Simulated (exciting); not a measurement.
**Electron–core-hole interaction in the S K spectrum of SnS2 (Berndtite-2T)**

Wanted: the near-edge spectrum and the bound core excitons at the S K edge of SnS2 (Berndtite-2T).

Method: X-ray absorption, core-level Bethe-Salpeter equation, exchange and statically screened direct term, Tamm-Dancoff, all-electron LAPW+lo PBEsol, in exciting sodium.

The database entry behind the starting cell differs from later determinations by our own check (c about 0.5 % short), so it need not match the best structure at ambient conditions.

**1. The structure**

It takes space group P-3m1 (No. 164, trigonal). The conventional cell has a = 3.639 Å, b = 3.639 Å, c = 5.868 Å, α = 90.00°, β = 90.00°, γ = 120.00°. Nearest to Sn lie 6 S at 2.56 Å. S has 3 Sn at 2.56 Å nearest. Farther neighbours and most contacts between anions are not listed.

Coordinates:

```
Sn S
1.0
     3.63900    0.00000    0.00000
    -1.81950    3.15147    0.00000
     0.00000    0.00000    5.86800
Sn S
1 2
Direct
  0.00000 0.00000 0.00000
  0.66667 0.33333 0.75000
  0.33333 0.66667 0.25000
```

Differences between curves are given as r.m.s. difference over r.m.s. height.

**2. Ground state**

The species files are the program's own, with muffin-tin radii set in the input.

Input file input.xml:

```
<input>
  <title>SnS2</title>
  <structure speciespath="." autormt="false" epslat="1.0e-5">
    <crystal>
      <basevect>6.8767133663 0.0000000000 0.0000000000</basevect>
      <basevect>-3.4383566831 5.9554084698 0.0000000000</basevect>
      <basevect>0.0000000000 0.0000000000 11.0889128973</basevect>
    </crystal>
    <species speciesfile="Sn.xml" rmt="2.300">
      <atom coord="0.0000000000 0.0000000000 0.0000000000"/>
    </species>
    <species speciesfile="S.xml" rmt="2.300">
      <atom coord="0.6666666667 0.3333333333 0.7500000000"/>
      <atom coord="0.3333333333 0.6666666667 0.2500000000"/>
    </species>
  </structure>
  <groundstate do="fromscratch" xctype="GGA_PBE_SOL" ngridk="5 5 2" rgkmax="7" gmaxvr="14" nempty="8" swidth="0.001" maxscl="100" epsengy="1e-5"/>
</input>
```

Launch:

```bash
$ OMP_NUM_THREADS=1 mpirun -n 2 exciting
```

Numbers of over 12 decimals in the logs are rounded to 6 here.

Log:

```text
EXCITING SODIUM started
********************************************************************************
* Ground-state run starting from atomic densities                              *
********************************************************************************
+ Starting initialization                                                      +
[... lattice and species ...]
 Spin treatment                             :    spin-unpolarised
 Number of Bravais lattice symmetries       :      24
[...]
+ Self-consistent loop stopped                                                 +
 STATE.OUT is written
********************************************************************************
* Groundstate module stopped                                                   *
********************************************************************************
 Total time spent (seconds)                 :        27.59
- CAUTION! Warnings have been written in file WARNING.OUT !                    -
| EXCITING SODIUM stopped                                                      =
[key lines of the parts left out:]
Total energy                               :     -6973.51808370
Fermi energy                               :         0.16502083
```

Elapsed: 28 s, on 2 MPI ranks of Arm Neoverse V1, shared host.

The warnings file holds hints only, no warning.

The mesh shows a gap of 1.57 eV. Core levels (Dirac, from the valence top):

| atom | level | energy (eV) |
| --- | --- | --- |
| S | 1s1/2 | -2394.3 |
| S | 2s1/2 | -204.1 |
| S | 2p1/2 | -150.0 |
| S | 2p3/2 | -148.8 |

**3. A richer basis for the empty states**

Each species file gets more local orbitals, built from u and its energy derivative at 0.15 Ha and u at 0.9 Ha.

input.xml is that of step 2.

Input file SPECIES.xml, added lines:

```
<lo l="L">  <!-- L = 0, 1, 2 -->
  <wf matchingOrder="0" trialEnergy="0.1500" searchE="false"/>
  <wf matchingOrder="1" trialEnergy="0.1500" searchE="false"/>
  <wf matchingOrder="0" trialEnergy="0.9000" searchE="false"/>
</lo>
```

Launch:

```bash
$ OMP_NUM_THREADS=1 mpirun -n 2 exciting
```

Log:

```text
EXCITING SODIUM started
********************************************************************************
* Ground-state run starting from atomic densities                              *
********************************************************************************
+ Starting initialization                                                      +
[... lattice and species ...]
 Spin treatment                             :    spin-unpolarised
 Number of Bravais lattice symmetries       :      24
[...]
+ Self-consistent loop stopped                                                 +
 STATE.OUT is written
********************************************************************************
* Groundstate module stopped                                                   *
********************************************************************************
 Total time spent (seconds)                 :        23.05
- CAUTION! Warnings have been written in file WARNING.OUT !                    -
| EXCITING SODIUM stopped                                                      =
[key lines of the parts left out:]
Total energy                               :     -6973.51897807
Fermi energy                               :         0.16555096
```

It took 24 s on 2 MPI ranks.

Against the first ground state the total energy moves by -8 meV an atom and the gap by 0.00 eV.

**4. Screening, kernels and BSE for S atom 2**

The absorber has nearest neighbours 3 Sn at 2.56 Å (site symmetry 3m).

input.xml: that of step 3 with these lines changed.

```diff
@@ -16,3 +16,20 @@
   </structure>
-  <groundstate do="fromscratch" xctype="GGA_PBE_SOL" ngridk="5 5 2" rgkmax="7" gmaxvr="14" nempty="8" swidth="0.001" maxscl="100" epsengy="1e-5"/>
+  <groundstate do="skip" xctype="GGA_PBE_SOL" ngridk="5 5 2" rgkmax="7" gmaxvr="14" nempty="8" swidth="0.001" maxscl="100" epsengy="1e-5"/>
+  <xs xstype="BSE" ngridk="5 5 2" ngridq="5 5 2" vkloff="0.097 0.273 0.493" rgkmax="7" nempty="29" gqmax="3" lmaxapwwf="5" lmaxemat="2" broad="0.01654" tevout="true">
+    <energywindow intv="87.604 89.221" points="439"/>
+    <screening screentype="full" nempty="50"/>
+    <BSE xas="true" xasspecies="2" xasatom="1" xasedge="K" bsetype="singlet" nstlxas="1 25"/>
+    <qpointset>
+      <qpoint>0 0 0</qpoint>
+    </qpointset>
+    <plan>
+      <doonly task="xsgeneigvec"/>
+      <doonly task="writepmatxs"/>
+      <doonly task="scrgeneigvec"/>
+      <doonly task="scrwritepmat"/>
+      <doonly task="screen"/>
+      <doonly task="scrcoulint"/>
+      <doonly task="exccoulint"/>
+    </plan>
+  </xs>
 </input>
```

Input file input.xml for the last start (plan only):

```
  <plan>
    <doonly task="bse"/>
  </plan>
```

Launch:

```bash
$ OMP_NUM_THREADS=1 mpirun -n 2 exciting
$ OMP_NUM_THREADS=2 exciting
```

Log:

```text
| EXCITING SODIUM started for task xsgeneigvec ( 301)                          =
One-shot GS runs for BSE calculations
One-shot GS runs for k+qmt/2 grids
Info(xsgeneigvec): Generating eigenvectors for Q-point      1
Info(xsgeneigvec): Generation of eigenvectors finished
| EXCITING SODIUM started for task writepmatxs ( 320)                          =
Info(writepmatxs): Momentum matrix elements finished
| EXCITING SODIUM started for task scrgeneigvec ( 401)                         =
One-shot GS runs for BSE calculations
One-shot GS runs for k+qmt/2 grids
[...]
Info(setup_bse_block): Setting up RR part of hamiltonian
Info(setup_bse_block): Singlet spin state
Info(bse): Diagonalizing RR Hamiltonian (TDA)
Info(bse): Invoking Lapack routine ZHEEVR
      2500 eigen solutions found in the interval:
         i1=       1 i2=    2500
Info(bse): Writing excition energies and oscillator strengths to text file.
Info(makespectrum_dist): Making spectrum using formula for coupling with time reversed AR basis.
Info(makespectrum_dist): Using formalism for vanishing momentum transfer.
Info(writederived): Writing quantities derived from the macroscopic dielectric function.
Info(bselauncher): Spectrum finished for iqmt=  1
Info(bselauncher): All done for BSE type singlet
```

It took 14 min on 2 MPI ranks.

Wall time by task: xsgeneigvec 6.2 s, writepmatxs 8.1 s, scrgeneigvec 5.2 s, scrwritepmat 2.9 s, screen 95 s, scrcoulint 3 min, exccoulint 8.6 min, bse 15 s.

The S K spectrum of S atom 2 (energy from the Kohn–Sham onset, core level to the lowest empty state found on the meshes used, 2395.63 eV; the shifted mesh sets it, since it comes nearer the band minimum than the ground-state mesh; Im ε scaled to the maximum of the singlet run; cut below the end of the band set):

| E (eV) | isotropic | ε ⊥ c | ε ∥ c |
| --- | --- | --- | --- |
| -4.5 | 0.02 | 0.02 | 0.02 |
| -4.0 | 0.03 | 0.03 | 0.02 |
| -3.5 | 0.03 | 0.04 | 0.03 |
| -3.0 | 0.05 | 0.05 | 0.03 |
| -2.5 | 0.06 | 0.07 | 0.04 |
| -2.0 | 0.10 | 0.11 | 0.06 |
| -1.5 | 0.17 | 0.20 | 0.10 |
| -1.0 | 0.38 | 0.47 | 0.19 |
| -0.5 | 0.90 | 1.13 | 0.46 |
| 0.0 | 0.90 | 1.02 | 0.67 |
| 0.5 | 0.71 | 0.71 | 0.71 |
| 1.0 | 0.45 | 0.43 | 0.50 |
| 1.5 | 0.29 | 0.27 | 0.34 |
| 2.0 | 0.32 | 0.25 | 0.46 |
| 2.5 | 0.50 | 0.38 | 0.74 |
| 3.0 | 0.68 | 0.73 | 0.56 |
| 3.5 | 0.78 | 0.91 | 0.52 |
| 4.0 | 0.68 | 0.72 | 0.60 |
| 4.5 | 0.56 | 0.54 | 0.60 |
| 5.0 | 0.42 | 0.41 | 0.43 |
| 5.5 | 0.30 | 0.31 | 0.29 |
| 6.0 | 0.22 | 0.23 | 0.21 |
| 6.5 | 0.24 | 0.24 | 0.23 |
| 7.0 | 0.32 | 0.33 | 0.30 |
| 7.5 | 0.40 | 0.39 | 0.41 |
| 8.0 | 0.45 | 0.42 | 0.52 |
| 8.5 | 0.37 | 0.34 | 0.41 |
| 9.0 | 0.32 | 0.31 | 0.33 |
| 9.5 | 0.29 | 0.29 | 0.29 |
| 10.0 | 0.25 | 0.25 | 0.24 |
| 10.5 | 0.23 | 0.23 | 0.23 |
| 11.0 | 0.22 | 0.21 | 0.25 |
| 11.5 | 0.23 | 0.19 | 0.30 |
| 12.0 | 0.23 | 0.19 | 0.32 |
| 12.5 | 0.22 | 0.19 | 0.29 |
| 13.0 | 0.20 | 0.18 | 0.23 |
| 13.5 | 0.22 | 0.22 | 0.22 |
| 14.0 | 0.25 | 0.27 | 0.21 |
| 14.5 | 0.27 | 0.30 | 0.19 |
| 15.0 | 0.26 | 0.29 | 0.21 |
| 15.5 | 0.26 | 0.26 | 0.26 |
| 16.0 | 0.27 | 0.26 | 0.28 |
| 16.5 | 0.27 | 0.28 | 0.26 |
| 17.0 | 0.28 | 0.28 | 0.26 |
| 17.5 | 0.26 | 0.26 | 0.25 |
| 18.0 | 0.25 | 0.26 | 0.25 |
| 18.5 | 0.22 | 0.22 | 0.22 |
| 19.0 | 0.21 | 0.21 | 0.21 |

Maxima (height): -0.3 eV (1.00), 3.3 eV (0.79), 7.9 eV (0.45) and 16.9 eV (0.28).

The Hamiltonian has 2500 rows. The lowest groups of eigenvalues and the brightest ones, on the scale above. Core spinors bring spin-forbidden partners, so dark means forbidden by spin or by symmetry, and the shifted mesh splits states that symmetry would keep together:

| energy (eV) | states within 10 meV | relative strength |
| --- | --- | --- |
| -0.495 | 2 | 0.90 |
| -0.384 | 2 | 1.00 |
| -0.273 | 2 | 0.62 |
| -0.192 | 2 | 0.046 |
| -0.077 | 2 | 0.17 |
| -0.047 | 2 | 0.10 |
| 0.182 | 2 | 0.29 |
| 0.297 | 2 | 0.28 |
| 2.427 | 2 | 0.51 |
| 3.286 | 2 | 0.36 |

**5. Independent particles**

input.xml: that of step 4 with these lines changed.

```diff
@@ -20,3 +20,3 @@
     <screening screentype="full" nempty="50"/>
-    <BSE xas="true" xasspecies="2" xasatom="1" xasedge="K" bsetype="singlet" nstlxas="1 25"/>
+    <BSE xas="true" xasspecies="2" xasatom="1" xasedge="K" bsetype="IP" nstlxas="1 25"/>
     <qpointset>
@@ -25,9 +25,3 @@
     <plan>
-      <doonly task="xsgeneigvec"/>
-      <doonly task="writepmatxs"/>
-      <doonly task="scrgeneigvec"/>
-      <doonly task="scrwritepmat"/>
-      <doonly task="screen"/>
-      <doonly task="scrcoulint"/>
-      <doonly task="exccoulint"/>
+      <doonly task="bse"/>
     </plan>
```

Launch:

```bash
$ OMP_NUM_THREADS=2 exciting
```

Log:

```text
| EXCITING SODIUM started for task bse ( 445)                                  =
Info(bselauncher): Init time:    0.908858
Info(bselauncher): Setting up and diagonalizing BSE Hamiltonian.
Info(bselauncher): Using momentum transfer vectors from list :   1 to  1
Info(bselauncher): Distributing qmt-points over   1 processes.
Info(bselauncher): BSE type: IP
Info(bselauncher): Momentum transfer list index: iqmt=  1
Info(bselauncher): Momentum transfer: vqmtl=   0.000   0.000   0.000
Info(bse): Inspecting occupations...
Info(setranges_modxs): Number of non-reduced k-points:       50
[...]
highest unoccupied state:  41
  Opening gap with a scissor of:      0.000/H      0.000/eV
Info(select_transitions): Number of participating transitions:    2500
Info(bse): Selecting transitions...
Info(bse):bsegap (eV):  2395.625859
Info(bse): IP requested, nothing much to do
Info(bse): Writing excition energies and oscillator strengths to text file.
Info(makespectrum_dist): Making spectrum using formula for coupling with time reversed AR basis.
Info(makespectrum_dist): Using formalism for vanishing momentum transfer.
Info(writederived): Writing quantities derived from the macroscopic dielectric function.
Info(bselauncher): Spectrum finished for iqmt=  1
Info(bselauncher): All done for BSE type IP
```

It took 3 s on 2 threads.

Maxima (height): 1.1 eV (0.61), 5.0 eV (0.80), 8.6 eV (0.46), 17.4 eV (0.34) and 18.4 eV (0.36). Against the singlet run the r.m.s. difference is 59 %. Moving the earlier curve by +1.2 eV leaves 29 %. The highest maximum lies at 5.0 eV (0.80), against -0.3 eV (1.00).

**6. Exchange alone**

input.xml: that of step 5 with these lines changed.

```diff
@@ -20,3 +20,3 @@
     <screening screentype="full" nempty="50"/>
-    <BSE xas="true" xasspecies="2" xasatom="1" xasedge="K" bsetype="IP" nstlxas="1 25"/>
+    <BSE xas="true" xasspecies="2" xasatom="1" xasedge="K" bsetype="RPA" nstlxas="1 25"/>
     <qpointset>
```

Launch:

```bash
$ OMP_NUM_THREADS=2 exciting
```

Log:

```text
| EXCITING SODIUM started for task bse ( 445)                                  =
Info(bselauncher): Init time:    0.902796
Info(bselauncher): Setting up and diagonalizing BSE Hamiltonian.
Info(bselauncher): Using momentum transfer vectors from list :   1 to  1
Info(bselauncher): Distributing qmt-points over   1 processes.
Info(bselauncher): BSE type: RPA
Info(bselauncher): Momentum transfer list index: iqmt=  1
Info(bselauncher): Momentum transfer: vqmtl=   0.000   0.000   0.000
Info(bse): Inspecting occupations...
Info(setranges_modxs): Number of non-reduced k-points:       50
[...]
Info(setup_bse_block): Setting up RR part of hamiltonian
Info(setup_bse_block): Using RPA approximation
Info(bse): Diagonalizing RR Hamiltonian (TDA)
Info(bse): Invoking Lapack routine ZHEEVR
      2500 eigen solutions found in the interval:
         i1=       1 i2=    2500
Info(bse): Writing excition energies and oscillator strengths to text file.
Info(makespectrum_dist): Making spectrum using formula for coupling with time reversed AR basis.
Info(makespectrum_dist): Using formalism for vanishing momentum transfer.
Info(writederived): Writing quantities derived from the macroscopic dielectric function.
Info(bselauncher): Spectrum finished for iqmt=  1
Info(bselauncher): All done for BSE type RPA
```

It took 16 s on 2 threads.

Maxima (height): 1.1 eV (0.61), 5.0 eV (0.80), 8.7 eV (0.46), 17.4 eV (0.34) and 18.4 eV (0.36). The spectrum is that of the independent-particle run within 1 %.

**7. Direct term alone**

input.xml: that of step 6 with these lines changed.

```diff
@@ -20,3 +20,3 @@
     <screening screentype="full" nempty="50"/>
-    <BSE xas="true" xasspecies="2" xasatom="1" xasedge="K" bsetype="RPA" nstlxas="1 25"/>
+    <BSE xas="true" xasspecies="2" xasatom="1" xasedge="K" bsetype="triplet" nstlxas="1 25"/>
     <qpointset>
```

Launch:

```bash
$ OMP_NUM_THREADS=2 exciting
```

Log:

```text
| EXCITING SODIUM started for task bse ( 445)                                  =
Info(bselauncher): Init time:    0.903271
Info(bselauncher): Setting up and diagonalizing BSE Hamiltonian.
Info(bselauncher): Using momentum transfer vectors from list :   1 to  1
Info(bselauncher): Distributing qmt-points over   1 processes.
Info(bselauncher): BSE type: triplet
Info(bselauncher): Momentum transfer list index: iqmt=  1
Info(bselauncher): Momentum transfer: vqmtl=   0.000   0.000   0.000
Info(bse): Inspecting occupations...
[...]
Info(setup_bse_block): Setting up RR part of hamiltonian
Info(setup_bse_block): Triplet spin state
Info(bse): Diagonalizing RR Hamiltonian (TDA)
Info(bse): Invoking Lapack routine ZHEEVR
      2500 eigen solutions found in the interval:
         i1=       1 i2=    2500
Info(bse): Writing excition energies and oscillator strengths to text file.
Info(makespectrum_dist): Making spectrum using formula for coupling with time reversed AR basis.
Info(makespectrum_dist): Using formalism for vanishing momentum transfer.
Info(writederived): Writing quantities derived from the macroscopic dielectric function.
Info(bselauncher): Spectrum finished for iqmt=  1
Info(bselauncher): All done for BSE type triplet
```

Elapsed: 16 s, on 2 threads.

Maxima (height): -0.3 eV (1.00), 3.3 eV (0.79), 7.9 eV (0.45) and 16.9 eV (0.28). The spectrum is that of the singlet run within 1 %.

**8. A changed run**

In this try the input is made faulty on purpose, to show what that does.

input.xml: that of step 7 with these lines changed.

```diff
@@ -17,6 +17,6 @@
   <groundstate do="skip" xctype="GGA_PBE_SOL" ngridk="5 5 2" rgkmax="7" gmaxvr="14" nempty="8" swidth="0.001" maxscl="100" epsengy="1e-5"/>
-  <xs xstype="BSE" ngridk="5 5 2" ngridq="5 5 2" vkloff="0.097 0.273 0.493" rgkmax="7" nempty="29" gqmax="3" lmaxapwwf="5" lmaxemat="2" broad="0.01654" tevout="true">
+  <xs xstype="BSE" ngridk="5 5 2" ngridq="5 5 2" vkloff="0.097 0.273 0.493" rgkmax="7" nempty="7" gqmax="3" lmaxapwwf="5" lmaxemat="2" broad="0.01654" tevout="true">
     <energywindow intv="87.604 89.221" points="439"/>
     <screening screentype="full" nempty="50"/>
-    <BSE xas="true" xasspecies="2" xasatom="1" xasedge="K" bsetype="triplet" nstlxas="1 25"/>
+    <BSE xas="true" xasspecies="2" xasatom="1" xasedge="K" bsetype="singlet" nstlxas="1 3"/>
     <qpointset>
@@ -25,3 +25,5 @@
     <plan>
-      <doonly task="bse"/>
+      <doonly task="writepmatxs"/>
+      <doonly task="scrcoulint"/>
+      <doonly task="exccoulint"/>
     </plan>
```

Input file input.xml for the last start (plan only):

```
  <plan>
    <doonly task="bse"/>
  </plan>
```

Launch:

```bash
$ OMP_NUM_THREADS=1 mpirun -n 2 exciting
$ OMP_NUM_THREADS=2 exciting
```

Log:

```text
| EXCITING SODIUM started for task writepmatxs ( 320)                          =
Info(writepmatxs): Momentum matrix elements finished
| EXCITING SODIUM started for task scrcoulint ( 440)                           =
Info(scrcoulintlauncher): Setting up screened Coulomb interaction matrix W.
Info(scrcoulintlauncher): Using momentum transfer vectors from list :   1 to  1
Info(scrcoulintlauncher): Calculating screened Coulomb interaction matrix W
Info(scrcoulintlauncher): Momentum transfer list index: iqmt=  1
[...]
Info(setup_bse_block): Setting up RR part of hamiltonian
Info(setup_bse_block): Singlet spin state
Info(bse): Diagonalizing RR Hamiltonian (TDA)
Info(bse): Invoking Lapack routine ZHEEVR
       300 eigen solutions found in the interval:
         i1=       1 i2=     300
Info(bse): Writing excition energies and oscillator strengths to text file.
Info(makespectrum_dist): Making spectrum using formula for coupling with time reversed AR basis.
Info(makespectrum_dist): Using formalism for vanishing momentum transfer.
Info(writederived): Writing quantities derived from the macroscopic dielectric function.
Info(bselauncher): Spectrum finished for iqmt=  1
Info(bselauncher): All done for BSE type singlet
```

The job ended after 2.5 min (2 MPI ranks).

The input has a fault: far too few conduction bands in the BSE. The spectrum differs from the singlet run by 68 % r.m.s. The highest maximum lies at -0.3 eV (0.64), against -0.3 eV (1.00). The first bright state moves from -0.49 to -0.46 eV. Transitions to the missing bands are absent and can't mix into the lines that are left.

| E (eV) | first run | this run |
| --- | --- | --- |
| -4.0 | 0.03 | 0.01 |
| -3.0 | 0.05 | 0.03 |
| -2.0 | 0.10 | 0.05 |
| -1.0 | 0.38 | 0.21 |
| 0.0 | 0.90 | 0.61 |
| 1.0 | 0.45 | 0.31 |
| 2.0 | 0.32 | 0.15 |
| 3.0 | 0.68 | 0.26 |
| 4.0 | 0.68 | 0.25 |
| 5.0 | 0.42 | 0.09 |
| 6.0 | 0.22 | 0.03 |
| 7.0 | 0.32 | 0.01 |
| 8.0 | 0.45 | 0.01 |
| 9.0 | 0.32 | 0.01 |
| 10.0 | 0.25 | 0.00 |
| 11.0 | 0.22 | 0.00 |
| 12.0 | 0.23 | 0.00 |
| 13.0 | 0.20 | 0.00 |
| 14.0 | 0.25 | 0.00 |
| 15.0 | 0.26 | 0.00 |
| 16.0 | 0.27 | 0.00 |
| 17.0 | 0.28 | 0.00 |
| 18.0 | 0.25 | 0.00 |
| 19.0 | 0.21 | 0.00 |

(Part 1 of 2 ends here.)

[Banner, clock and machine lines of the logs are left out without a mark of their own.]

[Logs are printed without paths, hosts, clocks, repeated set-up lines and the standing remarks that a program may print on its own settings, such as how far it seeks lower states.]

[Hosts, paths, dates, database ids (printed as entryN), source tags and the programs' standing remarks are cut or masked in the printed files.]
